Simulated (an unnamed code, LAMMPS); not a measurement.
# Glassy nearly rigid 61SiO2-11SrO-15BaO-13ZnO (mol %) at 1500 K (120 atoms): cheaper and dearer calculations compared

Aim: see how far forces, energy, pressure and gap of glassy nearly rigid 61SiO2-11SrO-15BaO-13ZnO (mol %) at 1500 K (120 atoms) move when the settings change, and what each change costs. A setting counts as converged where the r.m.s. difference of forces stays under 1 % of the r.m.s. force.

Method: Kohn-Sham DFT, PBE, PAW (set soft_2), plane waves, in the unnamed code.

**1. Starting point**

The cell holds 120 atoms: 28 Si, 5 Sr, 7 Ba, 6 Zn and 74 O. Cell: a = 12.268 Å, b = 12.268 Å, c = 12.268 Å, α = 90.0°, β = 90.0°, γ = 90.0°. 120 atoms (28 Si, 5 Sr, 7 Ba, 6 Zn, 74 O) placed at random at 3.38 g/cm³, melted at 4000 K for 10 ps at fixed volume with the Morse and Coulomb pair potential with partial charges (Pedone, Malavasi, Menziani, Cormack and Segre, J. Phys. Chem. B 110, 11780 (2006)). Snapshot at the end of a hold of 10 ps at 1500 K and fixed volume.

What the set-up can't give: The starting topology of bonds comes from the classical model, and needn't be the one that DFT or experiment would give. Only the Γ point is sampled in the main run, in a cell whose shortest periodic width is 12 Å. The levels lack spin–orbit coupling, which is large for the heavy elements here.

**2. The classical run that made the cell**

A classical potential makes the cell.

This step: classical MD, Morse and Coulomb pair potential with partial charges (Pedone, Malavasi, Menziani, Cormack and Segre, J. Phys. Chem. B 110, 11780 (2006)) (LAMMPS 22 Jul 2025 - Update 4).

File in.lmp:

```
# melt-quench of Si28Sr5Ba7Zn6O74
units metal
atom_style charge
boundary p p p
region box block 0 12.2684 0 12.2684 0 12.2684
create_box 5 box
mass 1 28.0850   # Si
mass 2 87.6200   # Sr
mass 3 137.3270   # Ba
mass 4 65.3800   # Zn
mass 5 15.9990   # O
create_atoms 1 random 28 546711 NULL overlap 1.5 maxtry 2000
create_atoms 2 random 5 546718 NULL overlap 1.5 maxtry 2000
create_atoms 3 random 7 546725 NULL overlap 1.5 maxtry 2000
create_atoms 4 random 6 546732 NULL overlap 1.5 maxtry 2000
create_atoms 5 random 74 546739 NULL overlap 1.5 maxtry 2000
pair_style hybrid/overlay pedone 5.5 coul/long 8.0
pair_coeff * * coul/long
pair_coeff 1 5 pedone 0.340554 2.006700 2.100000 1   # Si-O
pair_coeff 2 5 pedone 0.019623 1.886000 3.328330 3   # Sr-O
pair_coeff 3 5 pedone 0.065011 1.547596 3.393410 5   # Ba-O
pair_coeff 4 5 pedone 0.001221 3.150679 2.851850 1   # Zn-O
pair_coeff 5 5 pedone 0.042395 1.379316 3.618701 22   # O-O
set type 1 charge 2.4
set type 2 charge 1.2
set type 3 charge 1.2
set type 4 charge 1.2
set type 5 charge -1.2
kspace_style pppm 1.0e-4
neigh_modify delay 0 every 1 check yes
thermo_style custom step time temp pe press density
thermo_modify norm yes
timestep 0.002
thermo 100
# [... 18 lines left out ...]
compute msd all msd com yes
thermo 1250
fix md all nvt temp 1500 1500 0.2
run 5000 post no
print "== T1500: mean square displacement over the hold $(c_msd[4]:%.2f) A^2"
unfix md
uncompute msd
write_dump all custom T1500.dump id type xs ys zs modify sort id
```

On the command line:

```
lmp -in in.lmp -log none -nocite
```

Numbers of over 12 decimals in the logs are rounded to 6 here.

The log of the run:

```text
LAMMPS (22 Jul 2025 - Update 4)
Created orthogonal box = (0 0 0) to (12.2684 12.2684 12.2684)
Created 28 atoms
Created 5 atoms
Created 7 atoms
Created 6 atoms
Created 74 atoms
PPPM initialization ...
  G vector (1/distance) = 0.37138886
  grid = 12 12 12
  estimated relative force accuracy = 9.144982e-05
   Step          Time           Temp          PotEng         Press         Density
         0   0              0             -0.71832247     644790.41      3.3829936
        92   0.184          0             -14.437283     -6966.0433      3.3829936
Minimization stats:
  Stopping criterion = energy tolerance
  Energy initial, next-to-last, final =
    -0.718322473246291  -14.4359145368886  -14.4372825614184
  Force two-norm initial, final = 336.69682 2.5142135
  Iterations, force evaluations = 92 112
   Step          Time           Temp          PotEng         Press         Density
[... 8 lines left out ...]
      3332   6.664          4056.3017     -13.994442      10180.992      3.3829936
      4165   8.33           3932.8376     -13.86873       50533.827      3.3829936
      4998   9.996          3921.1537     -13.895347      34043.547      3.3829936
      5831   11.662         4081.5286     -13.879384      40929.061      3.3829936
[... 1 line left out ...]
   Step          Time           Temp          PotEng         Press         Density
[... 5 lines left out ...]
   Step          Time           Temp          PotEng         Press         Density
[... 2 lines left out ...]
     12500   25             1409.9968     -14.389011      1083.76        3.3829936
     13750   27.5           1634.1243     -14.349677      9660.4014      3.3829936
     15000   30             1869.5388     -14.347711      20330.977      3.3829936
     16000   32             1370.7821     -14.346281      21221.51       3.3829936
== T1500: mean square displacement over the hold 0.61 A^2
```

**3. Plane-wave single point**

The first run fixes the reference, at a cutoff of 420 eV.

File input.yaml:

```yaml
crystal:
  lattice:
    - [12.2684, 0.0, 0.0]
    - [0.0, 12.2684, 0.0]
    - [0.0, 0.0, 12.2684]
  atoms:
    - { symbol: Si, position: [0.59305, 0.55379, 0.03832] }
    - { symbol: Si, position: [0.17589, 0.52021, 0.28316] }
    - { symbol: Si, position: [0.76556, 0.07102, 0.48856] }
    - { symbol: Si, position: [0.06269, 0.73382, 0.61902] }
    - { symbol: Si, position: [0.0488, 0.91467, 0.79414] }
    - { symbol: Si, position: [0.51411, 0.1057, 0.08233] }
    - { symbol: Si, position: [0.25205, 0.37223, 0.86376] }
    - { symbol: Si, position: [0.27349, 0.76426, 0.88204] }
    - { symbol: Si, position: [0.20722, 0.5614, 0.0112] }
    - { symbol: Si, position: [0.47822, 0.94527, 0.88723] }
    - { symbol: Si, position: [0.01661, 0.32519, 0.78532] }
    - { symbol: Si, position: [0.97463, 0.09512, 0.67361] }
    - { symbol: Si, position: [0.42389, 0.125, 0.33388] }
    - { symbol: Si, position: [0.15937, 0.1947, 0.1702] }
    - { symbol: Si, position: [0.6612, 0.364, 0.6517] }
    - { symbol: Si, position: [0.25814, 0.57676, 0.69922] }
    - { symbol: Si, position: [0.22343, 0.73323, 0.4031] }
    - { symbol: Si, position: [0.79237, 0.44778, 0.16002] }
    - { symbol: Si, position: [0.86028, 0.6905, 0.47643] }
    - { symbol: Si, position: [0.24586, 0.96036, 0.27237] }
    - { symbol: Si, position: [0.74044, 0.03534, 0.05503] }
    - { symbol: Si, position: [0.56495, 0.17328, 0.53058] }
    - { symbol: Si, position: [0.9367, 0.47273, 0.36091] }
    - { symbol: Si, position: [0.47462, 0.51959, 0.54435] }
    - { symbol: Si, position: [0.97234, 0.08266, 0.13708] }
    - { symbol: Si, position: [0.38558, 0.34637, 0.36106] }
    - { symbol: Si, position: [0.59888, 0.72986, 0.49849] }
    - { symbol: Si, position: [0.89056, 0.73167, 0.86271] }
    - { symbol: Sr, position: [0.41663, 0.94438, 0.5631] }
    - { symbol: Sr, position: [0.42571, 0.72197, 0.22818] }
    - { symbol: Sr, position: [0.39544, 0.37077, 0.08683] }
    - { symbol: Sr, position: [0.06124, 0.75698, 0.07987] }
    - { symbol: Sr, position: [0.278, 0.10966, 0.71095] }
    - { symbol: Ba, position: [0.23934, 0.04177, 0.99402] }
    - { symbol: Ba, position: [0.7114, 0.94141, 0.74236] }
    - { symbol: Ba, position: [0.64909, 0.64518, 0.74355] }
    - { symbol: Ba, position: [0.11496, 0.28965, 0.48742] }
    - { symbol: Ba, position: [0.72175, 0.73811, 0.21578] }
    - { symbol: Ba, position: [0.77179, 0.28657, 0.9444] }
    - { symbol: Ba, position: [0.9913, 0.94087, 0.41515] }
    - { symbol: Zn, position: [0.95059, 0.54028, 0.93445] }
    - { symbol: Zn, position: [0.71894, 0.81349, 0.95686] }
    - { symbol: Zn, position: [0.90817, 0.51154, 0.69558] }
    - { symbol: Zn, position: [0.6353, 0.20391, 0.27519] }
    - { symbol: Zn, position: [0.4994, 0.24738, 0.83504] }
    - { symbol: Zn, position: [0.85072, 0.22842, 0.30038] }
    - { symbol: O, position: [0.94589, 0.98179, 0.72605] }
    - { symbol: O, position: [0.54875, 0.78765, 0.60609] }
    - { symbol: O, position: [0.78896, 0.75804, 0.81732] }
    - { symbol: O, position: [0.93849, 0.70989, 0.58542] }
    - { symbol: O, position: [0.25229, 0.46136, 0.9634] }
    - { symbol: O, position: [0.11568, 0.02136, 0.80632] }
    - { symbol: O, position: [0.56465, 0.79645, 0.38324] }
    - { symbol: O, position: [0.96751, 0.11124, 0.25919] }
    - { symbol: O, position: [0.18442, 0.85744, 0.34347] }
    - { symbol: O, position: [0.72878, 0.7196, 0.51042] }
    - { symbol: O, position: [0.05867, 0.50456, 0.33179] }
    - { symbol: O, position: [0.74754, 0.91352, 0.09256] }
    - { symbol: O, position: [0.27087, 0.68424, 0.9881] }
    - { symbol: O, position: [0.49661, 0.30924, 0.29477] }
    - { symbol: O, position: [0.87778, 0.74801, 0.36855] }
    - { symbol: O, position: [0.01622, 0.96527, 0.1297] }
    - { symbol: O, position: [0.44476, 0.10531, 0.20226] }
    - { symbol: O, position: [0.66914, 0.48049, 0.1243] }
    - { symbol: O, position: [0.65152, 0.66614, 0.03053] }
    - { symbol: O, position: [0.7163, 0.05092, 0.94057] }
    - { symbol: O, position: [0.37849, 0.8554, 0.89512] }
    - { symbol: O, position: [0.54362, 0.60787, 0.504] }
    - { symbol: O, position: [0.8692, 0.12041, 0.57504] }
    - { symbol: O, position: [0.48495, 0.55508, 0.11862] }
    - { symbol: O, position: [0.86884, 0.45549, 0.05469] }
    - { symbol: O, position: [0.65485, 0.07378, 0.55868] }
    - { symbol: O, position: [0.05959, 0.17471, 0.06961] }
    - { symbol: O, position: [0.18325, 0.06291, 0.22276] }
    - { symbol: O, position: [0.5696, 0.44748, 0.6145] }
    - { symbol: O, position: [0.11986, 0.27314, 0.26296] }
    - { symbol: O, position: [0.9113, 0.35372, 0.37671] }
    - { symbol: O, position: [0.84077, 0.51129, 0.24891] }
    [... 36 atom lines left out ...]
    - { symbol: O, position: [0.21403, 0.63331, 0.31955] }
    - { symbol: O, position: [0.852, 0.09966, 0.07904] }
    - { symbol: O, position: [0.63142, 0.27938, 0.7452] }
    - { symbol: O, position: [0.35158, 0.22199, 0.37578] }
    - { symbol: O, position: [0.1855, 0.53672, 0.14802] }
    - { symbol: O, position: [0.12752, 0.61668, 0.65967] }
kpoints:
  mp_grid: { grid: [1, 1, 1] }
hamiltonian:
  xc: pbe
scf:
  occupations: { method: fermi_dirac, width: 0.129 }
output:
  forces: true
  stress: true
  populations: true
  dos:
    method: { smearing: { sigma: 0.15 } }
    de: 0.1
    projected: { site_lists: { Ba: [Ba], O: [O], Si: [Si], Sr: [Sr], Zn: [Zn] } }
  eigenvalues: true
  write_density: true
  write_potential: true
  volumetric_format: npy
```

On the command line:

```
dft run input.yaml --threads 4 --pin off --max-ram 15872MiB --backend cpu --events-out ev --progress --plain --runs-dir out
```

The log of the run:

```text
band count auto-derived: 500 (N_el = 748.0; filled up to band 374; 494 by the electrons, moments and atoms)
Engine: dft, aarch64-unknown-linux-gnu
Pseudopotentials: kind: paw
Pseudopotential: Si, paw, valence charge 4, recommended cutoff 420 eV (normal), Si.paw
Pseudopotential: Sr, paw, valence charge 10, recommended cutoff 420 eV (normal), Sr.paw
Pseudopotential: Ba, paw, valence charge 10, recommended cutoff 420 eV (normal), Ba.paw
Pseudopotential: Zn, paw, valence charge 12, recommended cutoff 420 eV (normal), Zn.paw
Pseudopotential: O, paw, valence charge 6, recommended cutoff 420 eV (normal), O.paw
[... 5 lines on functional and potentials left out ...]
Crystal: 120 atoms, lattice volume = 1846.562 Å³
Basis set: ecut = 420 eV, 36137 PW (Γ), exchange–correlation on 180×180×180 points (8 copies of the dense FFT grid, shifted against one another)
Bands: 500, of which v1, the nominal top of the filled ones, is band 374 counted from 1 (373 counted from 0)
Symmetry: 1 space group operations
Space group: P1 (ITA 1), of the structure as read, at distance tolerance 1.2e-4 Å
k-points: 1
[... 11 lines on functional and potentials left out ...]
Initial density: superposition of atomic densities (neutral atoms: chi_scale 0, normalization atom), corrected by the library's trained network
Initial wavefunctions: pseudopotential atomic-orbital guess
Functional: x = pbe(κ = 0.804, μ = 0.219515), c = pbe(β = 0.066725)
SCF iter   1: F=—  HF=-139175.003855 eV  |F-HF|=—  |Δ(HF+E_count)|=         —  Δρ=3.03e-3  dr2=3.05e-1  ethr=1.77e-3  ⟨swp⟩=8.0  Hψ=2594  notcnv=0  defer=64
preconditioner: auto → Resta (q_TF=auto, 2.347 Å⁻¹)  ε∞=3.7  [insulator: Δε(μ)=1.747 eV  Ē_g=14.271 eV  σ=0.129 eV  W_gap=1.00  n_scr=388 (ndim 8)  ℏωp=23.3 eV  f_vac=0.144  D(μ)=0.05/eV (n_scr^D=0)  ε∞_Penn≈3.7]
SCF iter   2: F=—  HF=-139174.975340 eV  |F-HF|=—  |Δ(HF+E_count)|=   2.85e-2  Δρ=1.64e-3  dr2=7.02e-2  ethr=4.08e-5  ⟨swp⟩=2.0  Hψ=853  notcnv=0  defer=64
SCF iter   3: F=—  HF=-139174.968667 eV  |F-HF|=—  |Δ(HF+E_count)|=   6.67e-3  Δρ=7.46e-4  dr2=2.19e-2  ethr=9.38e-6  ⟨swp⟩=2.0  Hψ=701  notcnv=0  defer=64
SCF iter   4: F=—  HF=-139174.965401 eV  |F-HF|=—  |Δ(HF+E_count)|=   3.27e-3  Δρ=2.77e-4  dr2=1.84e-3  ethr=2.92e-6  ⟨swp⟩=2.0  Hψ=685  notcnv=0  defer=64
SCF iter   5: F=—  HF=-139174.965490 eV  |F-HF|=—  |Δ(HF+E_count)|=   8.90e-5  Δρ=1.74e-4  dr2=5.18e-4  ethr=2.46e-7  ⟨swp⟩=2.0  Hψ=771  notcnv=0  defer=64
SCF iter   6: F=—  HF=-139174.965531 eV  |F-HF|=—  |Δ(HF+E_count)|=   4.15e-5  Δρ=5.02e-5  dr2=5.11e-5  ethr=6.92e-8  ⟨swp⟩=2.0  Hψ=771  notcnv=0  defer=64
SCF iter   7: F=—  HF=-139174.969727 eV  |F-HF|=—  |Δ(HF+E_count)|=   4.20e-3  Δρ=2.26e-5  dr2=9.26e-6  ethr=6.83e-9  ⟨swp⟩=2.0  Hψ=795  notcnv=0  defer=65
SCF iter   8: F=—  HF=-139174.969732 eV  |F-HF|=—  |Δ(HF+E_count)|=   5.01e-6  Δρ=1.25e-5  dr2=2.59e-6  ethr=1.24e-9  ⟨swp⟩=2.0  Hψ=771  notcnv=0  defer=65
SCF iter   9: F=—  HF=-139174.969733 eV  |F-HF|=—  |Δ(HF+E_count)|=   8.52e-7  Δρ=3.79e-6  dr2=2.79e-7  ethr=3.46e-10  ⟨swp⟩=2.0  Hψ=708  notcnv=0  defer=65
SCF iter  10: F=-139174.969733 eV  HF=-139174.969733 eV  |F-HF|=3.58e-9  |Δ(HF+E_count)|=   2.06e-7  Δρ=2.25e-6  dr2=8.88e-8  ethr=1.34e-11  ⟨swp⟩=23.0  Hψ=5271  notcnv=0
SCF 1 converged in 10 iterations: F = -139174.969733 eV  dr2 = 8.88e-8
  greatest PAW one-centre occupation: 0.992 electrons in one spin orbital (limit 2), on the Zn atom at site 41 (counted from 0), in its partial waves of l = 2
SCF converged after 10 iterations
Free energy (F): -139174.969733 eV
Harris-Foulkes:  -139174.969733 eV  (|F-HF|=3.58e-9)
Internal energy: -139174.947185 eV  (E = F + TS)
E sigma→0 (E₀):  -139174.958459 eV
Entropy (-TS):   -0.022548 eV (-0.188 meV/atom)
Fermi energy:    6.137609 eV
--- Per-component energies (eV) ---
  E_band       = -2821.748941
  E_kinetic    = 17647.294223
  E_local      = -59517.304259  (includes V_loc(G=0)·N_el)
  E_nonlocal   = 9388.746070
  E_hartree    = 22884.134676
  E_xc         = -9934.940426
  E_vxc        = -10430.620299  (∫ρ·V_xc dr)
  E_paw        = -87174.254194  (= ΣΔE_a)
  E_vpaw       = -5678.311019  (= ΣTr[D̂ρ^β])
  E_aug_tail   = 0.185158  (compensation charges beyond the density's cutoff)
  E_ewald      = -32468.808433
  E_smearing   = -0.022548  (= −TS)
  E_closure    = -0.000000  (closes the sum)
  Σ components = -139174.969733   (vs F -139174.969733, Δ=0.00e0)
--- Forces (eV/Å), atoms counted from 1 ---
  atom   1  Si    -0.92161895    -2.78234696     0.26296940
  atom   2  Si     3.70464264    -4.36399359    -4.06674563
  atom   3  Si     3.69038409    -4.75458133     7.97126934
  atom   4  Si     2.09325158    -7.02886575    -4.47786257
  atom   5  Si    -2.08001315    -2.13565287    -0.53098708
  atom   6  Si     1.78727318     2.25835608     1.76283709
  atom   7  Si    -2.29278478     2.16128558    -3.54538033
  atom   8  Si     0.80681101     1.81726192     2.15499254
  atom   9  Si    -4.07410671     7.87112437     3.62259524
  atom  10  Si    -1.39733038    -3.73941105     4.04293488
  atom  11  Si     0.73898340    -3.78627939    -4.66589381
  atom  12  Si    -0.48832716     2.61074442    -4.00663857
  atom  13  Si     0.28038042     0.59671001    -3.33678624
  atom  14  Si    -5.39349705    -0.31826241     2.74254753
[...]
atom 119  O      0.19552261     0.13343606    -0.61276297
  atom 120  O      1.74973284    -0.41919947    -0.02788560
  max |Σ_I F_I| component: 8.16e-5 eV/Å
--- Stress (GPa, compression-positive) ---
        5.863693       0.808090       0.805383
        0.808091       6.025159      -0.367221
        0.805383      -0.367219       5.900498
  P = ⅓ Tr σ = 5.9298 GPa (59.298 kbar)
--- Band table (eV) ---
  k-point 0: bands = ["-30.7987", "-30.5710", "-29.6677", "-29.0272", [... 484 levels ...], "13.1354", "13.1576", "13.1836", "13.2073", "13.2205", "13.2591", "13.2967", "13.3272", "13.3357", "13.3488", "13.3782", "13.3859"]
--- Löwdin populations: 120 sites ---
  site symbol       q [e]
     0     Si      2.4598
     1     Si      2.2762
     2     Si      2.3700
[...]
119      O      6.7809
  spilling = 0.013487 (of n_electrons = 748.000000)
```

Run time: 43 s. Hardware: 4 threads of Arm Neoverse V2, shared host; peak memory 2.9 GiB; 2.8 min of CPU time.

Read from the output:

```yaml
free_energy: -139174.9697 eV
free_energy_per_atom: -1159.7914 eV/atom
scf_cycles: 10
pressure: 5.93 GPa
r_m_s_force_component: 2.959 eV/Å
longest_force: 15.5 eV/Å
fermi_energy: 6.138 eV
spacing_of_highest_filled_and_lowest_empty_level: 1.323 eV
spilling_of_the_projection: 0.01349
```

The r.m.s. force component of 3.0 eV/Å and the pressure of 5.9 GPa set the scale for the differences below.

**4. Functional revPBE**

This functional strengthens the gradient correction of exchange, which tends to weaken binding against PBE.

This step: Kohn-Sham DFT, revPBE, PAW (set soft_2), plane waves (unnamed code).

input.yaml, the sections that differ from step 3:

```yaml
hamiltonian:
  xc: revpbe
output:
  forces: true
  stress: true
  populations: true
  dos:
    method: { smearing: { sigma: 0.08 } }
    de: 0.1
    projected: { site_lists: { Ba: [Ba], O: [O], Si: [Si], Sr: [Sr], Zn: [Zn] } }
  eigenvalues: true
# crystal, kpoints, scf: as in step 3
```

The log of the run:

```text
[...]
Crystal: 120 atoms, lattice volume = 1846.562 Å³
Basis set: ecut = 420 eV, 36137 PW (Γ), exchange–correlation on 180×180×180 points (8 copies of the dense FFT grid, shifted against one another)
Bands: 500, of which v1, the nominal top of the filled ones, is band 374 counted from 1 (373 counted from 0)
Symmetry: 1 space group operations
[...]
k-points: 1
[...]
SCF iter   1: F=—  HF=-139425.862533 eV  |F-HF|=—  |Δ(HF+E_count)|=         —  Δρ=4.46e-3  dr2=5.48e-1  ethr=1.77e-3  ⟨swp⟩=8.0  Hψ=2598  notcnv=0  defer=64
[...]
SCF iter  10: F=—  HF=-139425.796763 eV  |F-HF|=—  |Δ(HF+E_count)|=   4.41e-7  Δρ=2.16e-6  dr2=1.02e-7  ethr=1.77e-10  ⟨swp⟩=2.0  Hψ=725  notcnv=0  defer=97
SCF iter  11: F=-139425.796763 eV  HF=-139425.796763 eV  |F-HF|=4.48e-9  |Δ(HF+E_count)|=   1.89e-7  Δρ=1.52e-6  dr2=3.65e-8  ethr=1.34e-11  ⟨swp⟩=19.0  Hψ=3416  notcnv=0
SCF 1 converged in 11 iterations: F = -139425.796763 eV  dr2 = 3.65e-8
[...]
SCF converged after 11 iterations
Free energy (F): -139425.796763 eV
[...]
Internal energy: -139425.782033 eV  (E = F + TS)
E sigma→0 (E₀):  -139425.789398 eV
Entropy (-TS):   -0.014730 eV (-0.123 meV/atom)
Fermi energy:    6.366045 eV
[...]
Σ components = -139425.796763   (vs F -139425.796763, Δ=0.00e0)
--- Forces (eV/Å), atoms counted from 1 ---
  atom   1  Si    -0.95631776    -2.80033123     0.23367656
  atom   2  Si     3.73992913    -4.45480541    -4.08176758
  atom   3  Si     3.74492571    -4.78934361     8.02861430
  atom   4  Si     2.11625235    -7.08472808    -4.50791867
[...]
atom 120  O      1.73491786    -0.49683320    -0.04436522
  max |Σ_I F_I| component: 8.54e-5 eV/Å
--- Stress (GPa, compression-positive) ---
        8.124407       0.824633       0.825112
        0.824634       8.313591      -0.346929
        0.825112      -0.346927       8.109633
  P = ⅓ Tr σ = 8.1825 GPa (81.825 kbar)
--- Band table (eV) ---
[...]
--- Löwdin populations: 120 sites ---
  site symbol       q [e]
     0     Si      2.4481
     1     Si      2.2615
     2     Si      2.3578
[...]
119      O      6.7885
  spilling = 0.013373 (of n_electrons = 748.000000)
```

It took 42 s on 4 threads; peak memory 2.9 GiB; 2.7 min of CPU time.

Forces differ from the reference by 61 meV/Å r.m.s., 2.0 % of their size; the pressure by +2.3 GPa and the gap by +0.13 eV.

[end of part 1 of 4]

[Logs are printed without paths, hosts, clocks, repeated set-up lines and the standing remarks that a program may print on its own settings, such as how far it seeks lower states.]

[Hosts, paths, dates, database ids (printed as entryN), source tags and the programs' standing remarks are cut or masked in the printed files.]
